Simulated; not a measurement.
# One crystal, many levels of theory: ZnGeN2 (Pna2_1), part 2 of 2

Aim: the gap of ZnGeN2 (Pna2_1) at several levels of theory on one structure, with the time that each takes.

Density functionals, hybrids and G0W0, plane waves, PAW. Known limits of the many-body steps: finite bands, screening cutoff and k mesh; no spin-orbit coupling in G0W0; d shells not analysed.

So far. Step 4 (r2SCAN on the 4×4×4 mesh): Over mesh and listed points the gap is 2.217 eV, direct, at k = Γ. r2SCAN against LDA: 2.217 − 1.838 = +0.379 eV. The runs also differ in plane-wave cutoff (420 eV and 500 eV), so how much of this comes from the functional alone is not known. Step 5 (HSE06 on the 4×2×4 mesh): Over mesh and listed points the gap is 3.172 eV, direct, at k = Γ. HSE06 against LDA: 3.172 − 1.838 = +1.334 eV.

In doubt: masses and optical values from hybrid runs of this build are listed as unsure (step 7), which bears on the screening that GW takes from such a start.

## (6) G0W0@LDA, 4×2×4 mesh, 1000 empty bands, screening to 180 eV, PAW set soft_1 files

G0W0 replaces the xc potential by a self-energy built once from the orbitals of the start. Levels are corrected in the window of bands that the input names, at points of the mesh.

This step: G0W0 on LDA, plane waves, PAW; PAW set soft_1.

input.yaml

```yaml
crystal:
  lattice:
    - [5.454, 0.0, 0.0]
    - [0.0, 6.441, 0.0]
    - [0.0, 0.0, 5.194]
  atoms:
    - { symbol: Zn, position: [0.0843486068, 0.6248769667, -0.0005275035] }
    - { symbol: Zn, position: [0.9156513932, 0.3751230333, 0.4994724965] }
    - { symbol: Zn, position: [0.4156513932, 0.1248769667, 0.4994724965] }
    - { symbol: Zn, position: [0.5843486068, 0.8751230333, -0.0005275035] }
    - { symbol: Ge, position: [0.0770975227, 0.1254331051, -0.0002109322] }
    - { symbol: Ge, position: [0.9229024773, 0.8745668949, 0.4997890678] }
    - { symbol: Ge, position: [0.4229024773, 0.6254331051, 0.4997890678] }
    - { symbol: Ge, position: [0.5770975227, 0.3745668949, -0.0002109322] }
    - { symbol: "N", position: [0.0667369332, 0.1109544762, 0.3597355491] }
    - { symbol: "N", position: [0.9332630668, 0.8890455238, 0.8597355491] }
    - { symbol: "N", position: [0.4332630668, 0.6109544762, 0.8597355491] }
    - { symbol: "N", position: [0.5667369332, 0.3890455238, 0.3597355491] }
    - { symbol: "N", position: [0.0967660613, 0.6393794508, 0.3910028866] }
    - { symbol: "N", position: [0.9032339387, 0.3606205492, 0.8910028866] }
    - { symbol: "N", position: [0.4032339387, 0.1393794508, 0.8910028866] }
    - { symbol: "N", position: [0.5967660613, 0.8606205492, 0.3910028866] }
kpoints:
  mp_grid: { grid: [4, 2, 4] }
hamiltonian:
  xc: lda
  pseudopotentials: { kind: paw, paw: { folder: soft_1 }, xc_functional: pbe }
scf:
  occupations: { method: fixed }
gw:
  n_empty_bands: 1000
  ecut_chi: 180.0
  qp_bands: [v4, c4]
  qp_kpoints: band_edges
  screening: { model: contour_deformation }
```

Launch:

```
dft run input.yaml --threads 3 --pin off --max-ram 92160MiB --backend cuda --events-out ev --progress --plain --runs-dir out --devices 1 --max-vram 13GiB
```

Numbers of over 12 decimals in the logs are rounded to 6 here.

The log of the run:

```text
GPUs: using 1 of 1 available (devices: 1).
[...]
GPU FFT provider: cuFFT
GPU libraries: cuBLAS 13.8.2, cuFFT 12.4.0, cuSOLVER 12.3.4
Crystal: 16 atoms, lattice volume = 182.461 Å³
Basis set: ecut = 420 eV, 3603 PW (Γ)
Bands: 88, of which v1, the nominal top of the filled ones, is band 72 counted from 1 (71 counted from 0)
Symmetry: 4 space group operations
[...]
k-points: 18 of 32 (time reversal used)
[...]
0    76     14.4799   -11.1969    -5.0199   -17.1390  0.7875    15.4162    15.4020  root
[...]
16    73     13.8611   -10.8991    -4.7251   -16.4405  0.7931    14.6871    14.6773  root
    16    74     13.9297   -10.8918    -4.7273   -16.4329  0.7929    14.7532    14.7435  root
    16    75     13.9890   -10.7145    -4.6215   -16.1371  0.7962    14.7992    14.7900  root
    16    76     14.2472   -10.4057    -4.6925   -15.8998  0.7936    15.0584    15.0488  root
[key lines of the parts left out:]
SCF converged after 11 iterations
Free energy (F): -32843.973731 eV
Fermi energy:    9.339304 eV
```

Elapsed: 3.5 min, on 1 × NVIDIA H100 80GB HBM3 (shared by 6 runs) with 3 threads of AMD EPYC 7R13 (Zen 3), shared host; peak memory 5.1 GiB; 6.2 min of CPU time.

This step gave:

* bands summed: 1072
* RPA ε∞ on this mesh (eigenvalues): 6.201, 6.266, 6.621
* plane waves in the screening matrix: 979
* G0W0 gap over the corrected points: 3.056 eV
* k of the valence top: 0, 0, 0
* k of the conduction bottom: 0, 0, 0
* starting gap on the mesh: 1.837 eV
* Z at the valence top: 0.7653
* Z at the conduction bottom: 0.7988
* least direct G0W0 gap over the corrected points: 3.056 eV

Over 13 of 18 irreducible mesh points the G0W0 gap is 3.056 eV, direct, at k = Γ. The LDA gap of this run on the mesh is 1.837 eV. The two states that bound the G0W0 gap lie that far apart at the start, so the correction of the gap is 3.056 − 1.837 = +1.219 eV.

## (7) G0W0@HSE06, 4×2×4 mesh, 1000 empty bands, screening to 180 eV, PAW set soft_1 files

This step: G0W0 on HSE06, plane waves, PAW; PAW set soft_1.

Edit input.yaml of step 6 so:

```diff
@@ -25,4 +25,4 @@
 hamiltonian:
-  xc: lda
-  pseudopotentials: { kind: paw, paw: { folder: soft_1 }, xc_functional: pbe }
+  xc: hse06
+  pseudopotentials: { kind: paw, paw: { folder: soft_1 } }
 scf:
```

The log of the run:

```text
GPUs: using 1 of 1 available (devices: 1).
[...]
GPU FFT provider: cuFFT
GPU libraries: cuBLAS 13.8.2, cuFFT 12.4.0, cuSOLVER 12.3.4
Crystal: 16 atoms, lattice volume = 182.461 Å³
Basis set: ecut = 420 eV, 3603 PW (Γ)
Bands: 88, of which v1, the nominal top of the filled ones, is band 72 counted from 1 (71 counted from 0)
Symmetry: 4 space group operations
[...]
k-points: 18 of 32 (time reversal used)
[...]
0    75     15.1917    -8.7500    -4.2388   -13.1847  0.8387    15.3878    15.3875  root
     0    76     15.5928   -10.2199    -4.4960   -15.0147  0.8249    15.8923    15.8916  root
[...]
16    73     14.8860    -9.9873    -4.3915   -14.6497  0.8267    15.1574    15.1569  root
    16    74     14.9567   -10.0178    -4.3840   -14.6700  0.8267    15.2254    15.2249  root
    16    75     14.9886    -9.9507    -4.3033   -14.5193  0.8287    15.2545    15.2540  root
    16    76     15.2668    -9.7092    -4.3690   -14.3489  0.8263    15.5380    15.5374  root
[key lines of the parts left out:]
Free energy (F): -33534.035061 eV
Fermi energy:    8.819653 eV
```

Elapsed: 6.5 min, on 1 × NVIDIA H100 80GB HBM3 (shared by 6 runs) with 3 threads; peak memory 5.5 GiB.

This step gave:

```
bands summed                                    : 1072
RPA ε∞ on this mesh (eigenvalues)               : 4.529, 4.610, 4.751
plane waves in the screening matrix             : 979
G0W0 gap over the corrected points              : 3.630 eV
k of the valence top                            : 0, 0, 0
k of the conduction bottom                      : 0, 0, 0
starting gap on the mesh                        : 3.172 eV
Z at the valence top                            : 0.7995
Z at the conduction bottom                      : 0.8305
least direct G0W0 gap over the corrected points : 3.630 eV
```

Over 13 of 18 irreducible mesh points the G0W0 gap is 3.630 eV, direct, at k = Γ. The HSE06 gap of this run on the mesh is 3.172 eV. The two states that bound the G0W0 gap lie that far apart at the start, so the correction of the gap is 3.630 − 3.172 = +0.458 eV. G0W0@HSE06 against G0W0@LDA with 1072 bands: 3.630 − 3.056 = +0.574 eV, with the same mesh, files and cutoffs, and both edges at the same k points.

## (8) All levels together

Each gap is the least one over the points named; times are wall times on shared hosts, not benchmarks. A G0W0 time includes the run's own self-consistent start. Runs with listed points see these and the mesh alone, so an edge that moves elsewhere is missed. Rows marked * are further runs, not shown as steps, whose inputs differ from the G0W0 step on the same start in the columns given; solver thresholds can differ too.

| level | mesh | files, cutoff | bands summed, screening | points | gap (eV) | valence top | conduction bottom | least direct gap (eV) | time |
| --- | --- | --- | --- | --- | --- | --- | --- | --- | --- |
| LDA | 4×4×4 | soft_1 PAW, 420 eV | - | mesh and path | 1.838 | Γ | Γ | 1.838 | 19 s |
| LDA+SOC | 4×4×4 | soft_1 PAW, 420 eV | - | mesh and listed points | 1.837 | Γ | Γ | 1.837 | 19 s |
| r2SCAN | 4×4×4 | soft_1 PAW, 500 eV | - | mesh and listed points | 2.217 | Γ | Γ | 2.217 | 17 s |
| HSE06 | 4×2×4 | soft_1 PAW, 420 eV | - | mesh and listed points | 3.172 | Γ | Γ | 3.172 | 86 s |
| G0W0@LDA* | 4×2×4 | soft_1 PAW, 420 eV | 236, 54 eV | 13 of 18 irreducible mesh points | 3.007 | Γ | Γ | 3.007 | 24 s |
| G0W0@LDA* | 4×2×4 | soft_1 PAW, 420 eV | 537, 108 eV | 13 of 18 irreducible mesh points | 3.068 | Γ | Γ | 3.068 | 42 s |
| G0W0@LDA | 4×2×4 | soft_1 PAW, 420 eV | 1072, 180 eV | 13 of 18 irreducible mesh points | 3.056 | Γ | Γ | 3.056 | 3.5 min |
| G0W0@LDA* | 2×2×2 | soft_1 PAW, 420 eV | 537, 108 eV | all 8 irreducible mesh points | 2.990 | Γ | Γ | 2.990 | 12 s |
| G0W0@HSE06 | 4×2×4 | soft_1 PAW, 420 eV | 1072, 180 eV | 13 of 18 irreducible mesh points | 3.630 | Γ | Γ | 3.630 | 6.5 min |

## (9) What came out

```json
{"LDA, over mesh and path": "1.838 eV", "LDA+SOC, over mesh and listed points": "1.837 eV", "r2SCAN, over mesh and listed points": "2.217 eV", "HSE06, over mesh and listed points": "3.172 eV", "G0W0@LDA (1072 bands, 4×2×4), over 13 of 18 irreducible mesh points": "3.056 eV", "G0W0@HSE06, over 13 of 18 irreducible mesh points": "3.630 eV", "known limits": "finite bands, screening cutoff and k mesh; no spin-orbit coupling in G0W0; d shells not analysed"}
```

**Reading.** The rows run from 1.837 eV (LDA+SOC) to 3.630 eV (G0W0@HSE06). They differ in mesh, plane-wave cutoff, bands and screening cutoff of G0W0 and the points over which the gap was sought as well as in level, so only pairs that share these are like for like. LDA+SOC against LDA: 1.837 − 1.838 = −0.001 eV, with the same mesh, set of files (read in its fully relativistic form for the spin-orbit run) and cutoff, and both edges at the same k points. The spin-orbit run sees mesh and listed points alone, so its gap is an upper bound: the coupling can move an edge off these points, the more so as this crystal has no centre of inversion, and the change over the zone, its sign included where it is small, is not known. G0W0@HSE06 against G0W0@LDA with 1072 bands: 3.630 − 3.056 = +0.574 eV, with the same mesh, files and cutoffs, and both edges at the same k points. G0W0@LDA (1072 bands, 4×2×4) moves the gap of its own start on the mesh by 3.056 − 1.837 = +1.219 eV, between the same two levels. Both edges that LDA shows over mesh and path lie at k points where levels were corrected. Levels at other points were not corrected, so a lower G0W0 gap elsewhere in the zone is not ruled out. G0W0@HSE06 moves the gap of its own start on the mesh by 3.630 − 3.172 = +0.458 eV, between the same two levels. Both edges that HSE06 shows over mesh and listed points lie at k points where levels were corrected. Levels at other points were not corrected, so a lower G0W0 gap elsewhere in the zone is not ruled out. What spin-orbit coupling does to the G0W0 levels was not computed, so no sum with the G0W0 gap is formed. For G0W0@LDA: from 236 bands and 54 eV to 1072 bands and 180 eV the gap moves by 3.056 − 3.007 = +0.049 eV (rung by rung 3.007, 3.068, 3.056 eV); bands and screening cutoff rise together, so their parts are not told apart. The gap turns back along the series (3.007, 3.068, 3.056 eV), so no line is drawn and the limit is not known. The other G0W0 rows are shown at one basis each (1072 bands), so their distance from the limit is not known here. With the 2×2×2 mesh in place of the 4×2×4 mesh and all else as in the G0W0@LDA row with 537 bands, the gap differs by 2.990 − 3.068 = −0.078 eV, and that of the start by 1.833 − 1.837 = −0.004 eV. The G0W0 runs are scalar-relativistic. One-shot GW is known to converge slowly in bands for compounds with shallow d shells. The cell holds Zn; the filling of the d shell and its place against the gap were not analysed here. G0W0@LDA runs of this series with other atomic data on the same mesh, not shown as steps, give 3.084 eV (hard PAW, 870 eV, 1571 bands, screening to 234 eV); where bands and cutoffs differ too, the part of the files is not isolated. Failed or unusable runs of this series, left out of the table: PBE0 (4×2×4 mesh, soft_1 PAW files, 420 eV) reached its time limit after 85 s.

[Paths, hosts, dates, memory and timing lines, banners, echoed tables and standing remarks are left out of the program output.]

[Logs are printed without paths, hosts, clocks, repeated set-up lines and the standing remarks that a program may print on its own settings, such as how far it seeks lower states.]

[Runs of the session that timed out or met a known fault of the program may be left out.]

[Cells called generated may have been cut or substituted from an entry of the Crystallography Open Database or the Materials Project.]

[Hosts, paths, dates, database ids (printed as entryN), source tags and the programs' standing remarks are cut or masked in the printed files.]

[Where an RPA ε∞ is given, it is that of the G0W0 mesh and is not shown converged in it. Names of k-points follow the symmetry that the program found, which can be lower than the space group named. Band edges on a path are those of the sampled points; other points can move an edge, and change direct to indirect where valleys lie close.]

[Hybrid gaps are those of their k-mesh and are not shown converged in it.]
